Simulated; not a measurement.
# Angle-resolved view of bilayer GaS, part 3 of 4

How far below the vacuum do the levels of bilayer GaS lie, and where along the normal do they sit?

DFT, PBEsol, plane-wave PAW, default files, scalar-relativistic (the session's first sound run).

So far, ionisation potential, upper face (eV): step 3 (relaxation) 5.86.

## Step 4: Bands by layer (continued)

From the valence-band maximum. Table of planar mean, electrostatic potential by z:

z (Å), planar mean, electrostatic potential (eV) and a bar from the least value:
```
        0       5.83 ##############################
        1       5.83 ##############################
        2       5.83 ##############################
        3       5.83 ##############################
        4       5.83 ##############################
        5       5.82 ##############################
        6       5.60 ##############################
        7       0.56 ###################
        8      -8.09 
        9      -4.15 ########
       10       2.42 #######################
       11      -4.55 ########
       12      -7.83 #
       13       1.69 #####################
       14       4.54 ###########################
       15      -5.62 #####
       16      -6.09 ####
       17       0.11 ##################
       18      -1.09 ###############
       19      -6.71 ###
       20      -4.70 #######
       21       5.02 ############################
       22       5.79 ##############################
       23       5.83 ##############################
       24       5.83 ##############################
       25       5.83 ##############################
       26       5.83 ##############################
       27       5.83 ##############################
```

Shapes are the site's partial DOS without matrix elements, which overweights lines from ligand s bands. The intensity by emission energy less the core level's binding energy, zero at the valence-band maximum; read off at these points; 7 of 10 lines; values in % of the unpolarised maximum:

```csv
emission energy less the core level's binding energy (eV),S K-beta,"S K-beta, E along x","S K-beta, E along y","S K-beta, E along z","S L2,3",Ga K-beta valence,"Ga K-beta valence, E along x"
-16.50,0.428,0.422,0.422,0.440,1.72,6.60,7.02
-16.00,0.577,0.554,0.554,0.623,2.96,8.79,9.42
-15.50,0.921,0.845,0.845,1.07,7.53,12.0,12.9
-15.00,1.67,1.54,1.54,1.94,24.6,16.1,17.3
-14.50,2.21,2.25,2.25,2.15,25.0,20.2,21.5
-14.00,1.77,1.87,1.87,1.59,19.5,25.0,26.4
-13.50,1.52,1.60,1.60,1.35,35.7,31.4,33.6
-13.00,1.61,1.75,1.75,1.33,56.7,38.2,42.4
-12.50,1.64,1.81,1.81,1.30,85.0,42.0,48.6
-12.00,1.42,1.54,1.54,1.17,93.1,39.2,46.7
-11.50,1.14,1.23,1.23,0.958,33.9,30.8,36.8
-11.00,1.07,1.17,1.17,0.875,8.85,22.3,25.9
-10.50,1.16,1.29,1.29,0.913,4.05,16.7,18.5
-10.00,1.36,1.53,1.53,1.02,2.43,13.8,14.3
-9.50,1.68,1.93,1.93,1.18,1.68,12.7,12.3
-9.00,2.22,2.61,2.61,1.42,1.28,13.0,11.6
-8.50,3.24,3.96,3.96,1.80,1.08,14.7,12.1
-8.00,5.72,7.34,7.34,2.47,1.11,18.3,14.0
-7.50,12.2,16.3,16.3,3.98,2.22,24.5,17.2
-7.00,20.4,26.8,26.8,7.65,6.59,33.0,21.0
-6.50,26.7,33.6,33.6,12.8,13.7,40.8,24.7
-6.00,25.2,32.0,32.0,11.5,8.64,44.0,28.6
-5.50,20.2,25.3,25.3,10.1,4.26,45.7,34.8
-5.00,22.2,25.8,25.8,15.0,4.03,52.9,46.2
-4.50,35.1,36.4,36.4,32.3,4.63,67.5,63.5
-4.00,54.5,52.5,52.5,58.4,6.90,84.4,81.4
-3.50,66.2,63.7,63.7,71.3,5.84,95.5,93.9
-3.00,83.0,78.3,78.3,92.5,4.40,99.8,99.6
-2.50,98.8,88.8,88.8,119,4.71,98.7,96.1
-2.35,99.9,87.8,87.8,124,4.94,97.4,92.9
-2.25,99.1,86.1,86.1,125,5.07,96.3,90.1
-2.00,90.8,79.6,79.6,113,4.44,92.8,81.4
-1.50,63.1,58.2,58.2,73.0,2.12,82.3,60.7
-1.00,41.7,30.2,30.2,64.8,1.35,67.3,41.6
-0.50,29.8,14.5,14.5,60.4,0.769,50.5,27.9
0.00,16.6,7.34,7.34,35.2,0.422,35.2,19.2
0.50,7.59,4.26,4.26,14.3,0.159,23.8,13.7
1.00,4.19,2.89,2.89,6.79,0.120,16.6,10.3
```

Window up to 5.4 eV. Shell moments, by row:

```csv
element,shell,occupied states an atom,centre of occupied part (eV),rms width of occupied part (eV),centre up to the window's top (eV),rms width up to the window's top (eV)
S,3s,1.634,-11.63,3.082,-9.709,5.862
S,3p,4.428,-3.284,2.138,-2.005,3.361
Ga,4s,1.112,-6.794,3.393,-2.981,5.652
Ga,4p,1.766,-5.395,4.318,-0.415,5.728
Ga,3d,9.986,-14.41,0.8251,-14.39,0.9772
```

Shapes are the site's partial DOS without matrix elements, which overweights lines from ligand s bands. Emission peaks, by row:

```csv
line,energy (eV),height (%)
S K-beta,-6.326,27.55
S K-beta,-2.376,100
"S K-beta, E along x",-6.326,34.67
"S K-beta, E along x",-2.526,88.91
"S K-beta, E along y",-6.326,34.67
"S K-beta, E along y",-2.526,88.91
"S K-beta, E along z",-6.376,13.31
"S K-beta, E along z",-2.276,125.2
"S K-beta, E along z",-0.7764,65.85
"S L2,3",-14.78,29.95
"S L2,3",-12.18,100
"S L2,3",-6.426,14.26
"S L2,3",-3.926,6.978
"S L2,3",-2.226,5.082
Ga K-beta valence,-12.43,42.05
Ga K-beta valence,-2.876,100
"Ga K-beta valence, E along x",-12.33,49.15
"Ga K-beta valence, E along x",-2.926,99.82
"Ga K-beta valence, E along y",-12.33,49.15
"Ga K-beta valence, E along y",-2.926,99.82
"Ga K-beta valence, E along z",-12.88,29.96
"Ga K-beta valence, E along z",-6.226,76.14
"Ga K-beta valence, E along z",-1.426,125.9
Ga L3-N1,-12.98,22.98
Ga L3-N1,-6.576,100
Ga L3-N1,-1.426,19.37
```

Broadened DOS, unweighted empty DOS against E, zero at the valence-band maximum; read off at these points:

```csv
E (eV),"broadened DOS, unweighted empty DOS (states/eV/cell)"
-0.95,0
-0.75,0
-0.55,0
-0.35,0
-0.15,0
0.05,0
0.25,0
0.45,0
0.65,0
0.85,1.6e-5
1.05,4.9e-4
1.25,0.00769
1.45,0.0625
1.65,0.292
1.85,0.886
2.05,1.92
2.25,3.22
2.45,4.34
2.65,4.76
2.85,4.77
3.05,5.02
3.25,5.27
3.45,4.65
3.65,3.08
3.85,1.81
4.05,2.06
4.25,3.71
4.45,5.56
4.65,6.56
4.85,6.88
```

Recipe: projected DOS times atomic cross section and asymmetry factor (unpolarised light, 45° from the beam), occupied states only, Fermi edge at 20 K, a Lorentzian width of 0.2 eV growing by 0.03 eV per eV of binding energy, and a resolution of 0.3 eV. Each atom is damped by exp[−depth/(λ cos θ)], θ = 30° from the normal, λ from the universal curve. Curves are cut 10 eV under the photon energy, above any shell that the free atom's threshold puts out of reach, or at the lower edge of the window: 11 eV at 21.2 eV, 16.8 eV at 150 eV, 16.8 eV at 1486.7 eV and 16.8 eV at 5414.7 eV. Matrix elements of the solid and inelastic losses aren't modelled, nor non-dipole terms, which matter above 3 keV.

Share of each shell in the spectrum's area (%), by photon energy:

```csv
shell,21.2 eV,150 eV,1486.7 eV,5414.7 eV
S 3s,0.0,1.6,7.7,24.6
S 3p,90.8,4.8,6.2,6.7
Ga 4s,0.2,0.3,3.1,15.8
Ga 4p,9.0,0.2,1.9,4.6
Ga 3d,0.0,93.1,81.2,48.2
```

Regions along c: top from 17.4 to 23.7 Å, middle from 11.4 to 16.0 Å.

States with weight above 0.08 nearest the zero at K of the zone, within the window kept, -7.1 to 5.3 eV (levels that the program groups as degenerate share a row):

```csv
E (eV),"weight, total","weight, top","weight, middle"
-4.67,1.00,0.30,0.29
-4.38,1.00,0.37,0.23
-4.23,1.00,0.20,0.47
-2.77,2.00,0.37,0.81
-2.15,2.00,0.68,0.42
-1.68,2.00,0.45,0.58
2.03,1.00,0.21,0.23
2.39,1.00,0.28,0.15
3.54,2.00,0.49,0.57
4.60,2.00,0.50,0.38
```

States with weight above 0.08 nearest the zero at Γ of the zone, within the window kept, -7.1 to 5.3 eV (levels that the program groups as degenerate share a row):

```csv
E (eV),"weight, total","weight, top","weight, middle"
-1.41,2.00,0.10,1.59
-1.30,2.00,0.60,0.69
-1.24,2.00,0.90,0.18
-1.19,2.00,0.40,1.07
-0.86,1.00,0.25,0.30
-0.03,1.00,0.27,0.33
2.02,1.00,0.27,0.34
2.42,1.00,0.22,0.41
3.00,1.00,0.23,0.42
3.18,1.00,0.26,0.38
```

States with weight above 0.08 nearest the zero at M of the zone, within the window kept, -7.1 to 5.3 eV (levels that the program groups as degenerate share a row):

```csv
E (eV),"weight, total","weight, top","weight, middle"
-2.47,1.00,0.41,0.16
-2.44,1.00,0.33,0.27
-2.37,1.00,0.19,0.52
-2.18,1.00,0.13,0.53
-1.84,1.00,0.31,0.15
-1.50,1.00,0.25,0.26
1.83,1.00,0.23,0.27
2.03,1.00,0.13,0.52
2.20,1.00,0.39,0.10
2.51,1.00,0.26,0.33
```

The largest force component on a free atom is 0.055 eV/Å, a little over the usual target of 0.03 eV/Å.

## Step 5: With spin–orbit coupling

This step: DFT, PBEsol, plane-wave PAW, default files, with spin-orbit coupling.

Spin–orbit coupling splits and shifts levels of heavy atoms, so the bands are solved again with spinors.

input.yaml reads:

```yaml
crystal:
  lattice:
    - [3.5850000002, 0.0, 0.0]
    - [-1.7925000001, 3.1047010728, 0.0]
    - [0.0, 0.0, 27.4]
  atoms:
    - { symbol: S, position: [0.3333333333, 0.6666666667, 0.7199169152] }
    - { symbol: Ga, position: [0.6666666667, 0.3333333333, 0.6807583951] }
    - { symbol: Ga, position: [0.6666666667, 0.3333333333, 0.5922614007] }
    - { symbol: S, position: [0.3333333333, 0.6666666667, 0.5532879414] }
    - { symbol: S, position: [0.6666666667, 0.3333333333, 0.4467120586] }
    - { symbol: Ga, position: [0.3333333333, 0.6666666667, 0.4077385993] }
    - { symbol: Ga, position: [0.3333333333, 0.6666666667, 0.3192416049] }
    - { symbol: S, position: [0.6666666667, 0.3333333333, 0.2800830848] }
kpoints:
  mp_grid: { grid: [12, 12, 1] }
  band_path:
    path:
      - [0.3333333333333, 0.3333333333333, 0.0]
      - [0.0, 0.0, 0.0]
      - [0.5, 0.0, 0.0]
      - [0.3333333333333, 0.3333333333333, 0.0]
    npoints: 20
scf:
  occupations: { method: fermi_dirac, width: 0.02 }
  n_extra_bands: 22
hamiltonian:
  xc: pbesol
  pseudopotentials: { kind: paw_fr }
output:
  forces: true
  write_potential: true
  volumetric_format: []
  fatbands: true
magnetization:
  noncollinear: true
  spin_orbit: true
```

Started as:

```
> dft run input.yaml --threads 4 --pin off --max-ram 10240MiB --backend cpu --events-out ev --progress --plain --runs-dir out
```

Numbers of over 12 decimals in the logs are rounded to 6 here.

Log:

```text
[...]
non-collinear run that drives no moment, with spin-orbit: no starting moment large enough to seed its density (crystal.atoms[].spin), no starting occupations that ask for one, no magnetisation constraint and no magnetic field, so the semilocal B_xc is pinned to zero
Crystal: 8 atoms, lattice volume = 304.972 Å³
Basis set: ecut = 420 eV, 5857 PW (Γ), exchange–correlation on 48×48×384 points (8 copies of the dense FFT grid, shifted against one another)
Bands: 98, of which v1, the nominal top of the filled ones, is band 76 counted from 1 (75 counted from 0)
Symmetry: 12 space group operations + 12 with time reversal
[...]
k-points: 19 of 144
Projection manifold: j_resolved (fully-relativistic pseudo-atomic orbitals)
[...]
SCF iter   1: F=—  HF=-18518.842839 eV  |F-HF|=—  |Δ(HF+E_count)|=         —  Δρ=3.01e-2  dr2=3.16e0  dr2_m=0.00e0 (ungated)  ethr=3.10e-3  |M|=0.00e0 ∫|m|=0.00e0 μB  |m|>n=0.0e0 m-floor=0.0e0 τ_xc=0.0e0  β_m=0.30  ⟨swp⟩=7.1  Hψ=4771  notcnv=0  defer=52
[...]
spin=Noncollinear: Resta preconditioning applied to the charge; magnetization (m_x, m_y, m_z) channels mix plain (no charge-response kernel on spin).
SCF iter   2: F=—  HF=-18518.200338 eV  |F-HF|=—  |Δ(HF+E_count)|=   6.43e-1  Δρ=2.03e-2  dr2=1.12e0  dr2_m=0.00e0 (ungated)  ethr=3.10e-3  |M|=0.00e0 ∫|m|=0.00e0 μB  |m|>n=0.0e0 m-floor=0.0e0 τ_xc=0.0e0  β_m=0.50  ⟨swp⟩=2.5  Hψ=1313  notcnv=0  defer=282
[...]
SCF iter  10: F=-18517.938293 eV  HF=-18517.938293 eV  |F-HF|=2.08e-9  |Δ(HF+E_count)|=   2.92e-7  Δρ=1.26e-6  dr2=6.13e-9  dr2_m=0.00e0 (ungated)  ethr=1.32e-10  |M|=0.00e0 ∫|m|=0.00e0 μB  |m|>n=0.0e0 m-floor=0.0e0 τ_xc=0.0e0  ⟨swp⟩=20.6  Hψ=8428  notcnv=0
SCF 1 converged in 10 iterations: F = -18517.938293 eV  dr2 = 6.13e-9
[...]
WARN: The output density's exchange-correlation potential varies sharply where the density is thin. Do not read a vacuum level from v_tot or v_xc, or from such a field of the output density. On a cell that repeats whose density bears no net charge and no dipole along the vacuum's axis use v_es (v_loc + v_h of the components); under efield.dipole_correction with no amplitude use v_es + v_field, which holds any externa [...]
SCF converged after 10 iterations
Magnetization: |M| = 0.0000 μB,  M = (+0.0000, +0.0000, +0.0000) μB
Absolute magnetization: 0.0000 μB (∫|m|)
  site 0: m = (+0.0000, +0.0000, +0.0000) μB, |m| = 0.0000 μB  (R = 0.96 Å)
  site 1: m = (+0.0000, +0.0000, +0.0000) μB, |m| = 0.0000 μB  (R = 0.96 Å)
  site 2: m = (+0.0000, +0.0000, +0.0000) μB, |m| = 0.0000 μB  (R = 0.96 Å)
  site 3: m = (+0.0000, +0.0000, +0.0000) μB, |m| = 0.0000 μB  (R = 0.96 Å)
  site 4: m = (+0.0000, +0.0000, +0.0000) μB, |m| = 0.0000 μB  (R = 0.96 Å)
  site 5: m = (+0.0000, +0.0000, +0.0000) μB, |m| = 0.0000 μB  (R = 0.96 Å)
  site 6: m = (+0.0000, +0.0000, +0.0000) μB, |m| = 0.0000 μB  (R = 0.96 Å)
  site 7: m = (+0.0000, +0.0000, +0.0000) μB, |m| = 0.0000 μB  (R = 0.96 Å)
Free energy (F): -18517.938293 eV
[...]
Internal energy: -18517.938293 eV  (E = F + TS)
E sigma→0 (E₀):  -18517.938293 eV
Fermi energy:    1.772743 eV
[...]
--- Forces (eV/Å), atoms counted from 1 ---
  atom   1  S      0.00000000     0.00000000     0.05336857
  atom   2  Ga     0.00000000    -0.00000000     0.03879088
  atom   3  Ga    -0.00000000    -0.00000000     0.03301149
  atom   4  S      0.00000000     0.00000000     0.01137781
  atom   5  S      0.00000000    -0.00000000    -0.01137781
  atom   6  Ga    -0.00000000     0.00000000    -0.03301149
  atom   7  Ga    -0.00000000     0.00000000    -0.03879088
  atom   8  S      0.00000000    -0.00000000    -0.05336857
  max |Σ_I F_I| component: 9.25e-18 eV/Å
--- Band table (eV; the first three rows and the last of 19) ---
  k-point 0: bands = [... 72 lower, -0.0123, -0.0123, 0.8206, 0.8206, 2.8661, 2.8661, 3.2732, 3.2732, ... 18 higher]
  k-point 1: bands = [... 72 lower, 0.1557, 0.1557, 0.8497, 0.8497, 3.3099, 3.3099, 3.6219, 3.6219, ... 18 higher]
  k-point 2: bands = [... 72 lower, 0.2647, 0.2647, 0.7705, 0.7705, 3.9222, 3.9222, 4.0222, 4.0222, ... 18 higher]
  k-point 18: bands = [... 72 lower, -0.8402, -0.8402, -0.8205, -0.8205, 2.8830, 2.8830, 3.2382, 3.2382, ... 18 higher]
```

The job ended after 4.6 min (4 threads of Arm Neoverse V1, shared host; peak memory 2.7 GiB; 18 min of CPU time).

This step gave:

```
free energy                      : -18517.9383 eV
Fermi energy                     : 1.773 eV
gap on the k-mesh                : 1.834 eV
gap on the path                  : 1.834 eV
least direct gap on the path     : 2.046 eV
valence top on path              : 4.00e-4 eV
ionisation potential, upper face : 5.827 eV
ionisation potential, lower face : 5.827 eV
```

The electronic bands at the labelled points (eV, zero at the valence-band maximum; v1 is the highest filled band, c1 the lowest empty one):

```csv
point,v4,v3,v2,v1,c1,c2,c3,c4
K,-1.69,-1.69,-1.67,-1.67,2.03,2.03,2.39,2.39
halfway,-0.60,-0.60,-0.53,-0.53,3.18,3.18,3.33,3.33
Γ,-0.86,-0.86,-0.03,-0.03,2.02,2.02,2.42,2.42
halfway,-0.60,-0.60,-0.38,-0.38,2.55,2.55,2.80,2.80
M,-1.84,-1.84,-1.50,-1.50,1.83,1.83,2.03,2.03
halfway,-1.75,-1.75,-1.49,-1.49,2.47,2.47,2.49,2.49
K,-1.69,-1.69,-1.67,-1.67,2.03,2.03,2.39,2.39
```

Side by side:

```csv
quantity,this run,base run,difference
"ionisation potential, upper face (eV)",5.8267,5.8282,-0.00150
upper vacuum level less the lowest empty level (Kohn–Sham affinity) (eV),3.9927,3.9932,-5.0e-4
gap on the k-mesh (eV),1.8339,1.8350,-0.00101
```

The path shows an indirect gap of 1.83 eV (valence top between K and Γ, conduction bottom at M). The least direct gap is 2.04 eV.

(Continued in part 4 of 4.)

[Logs are printed without paths, hosts, clocks, repeated set-up lines and the standing remarks that a program may print on its own settings, such as how far it seeks lower states.]

[Hosts, paths, dates, database ids (printed as entryN), source tags and the programs' standing remarks are cut or masked in the printed files.]

[Maps of the electrostatic potential energy from the program leave out the sawtooth potential of an applied field or a dipole correction, so their vacuum need not be flat; work functions include it.]
